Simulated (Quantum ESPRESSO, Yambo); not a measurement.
Planning a run of Yambo 5.3.0 on SiO2 (Quartz). The input:

```
HF_and_locXC
gw0
dyson
ppa
em1d
rim_cut
RandQpts= 1000000
RandGvec= 1 RL
EXXRLvcs= 72 Ry
VXCRLvcs= 288 Ry
Chimod= "HARTREE"
% BndsRnXp
 1 | 234 |
%
NGsBlkXp= 12.5 Ry
% LongDrXp
 1 | 1 | 1 |
%
% GbndRnge
 1 | 94 |
%
DysSolver= "n"
ExtendOut
PPAPntXp= 27.21138 eV
% QPkrange
 5 | 5 | 23 | 26 |
 1 | 1 | 23 | 26 |
%
GTermKind= "BG"
GTermEn= 40.81708 eV
```

```sh
OMP_NUM_THREADS=2 mpirun -n 4 yambo -F gw5.in -J gw5,gw1_W -C gw5 > gw5.log
```

The stored states that it reads are on a 3×3×2 mesh. It takes space group P3_121 (No. 152, trigonal). The conventional cell has a = 4.916 Å, b = 4.916 Å, c = 5.409 Å, α = 90.00°, β = 90.00°, γ = 120.00°. Nearest to Si lie 4 O at 1.61 Å. O has 2 Si at 1.61 Å nearest. Farther neighbours and most contacts between anions are not listed.

Question: How long will it take on 4 MPI ranks of Arm Neoverse N1, shared host, and how much memory?

It took 46 s; on shared hardware allow 23 s to 92 s. Peak host memory was 2.3 GiB.

The screening grows as filled bands × empty bands × pairs of k points, times the square of the screening basis for the matrix.

[Paths, hosts, dates, memory and timing lines, banners, echoed tables and standing remarks are left out of the program output.]

[Logs are printed without paths, hosts, clocks, repeated set-up lines and the standing remarks that a program may print on its own settings, such as how far it seeks lower states.]

[Runs of the session that timed out or met a known fault of the program may be left out.]

[Hosts, paths, dates, database ids (printed as entryN), source tags and the programs' standing remarks are cut or masked in the printed files.]

[This study's Quantum ESPRESSO runs used version 7.5.]
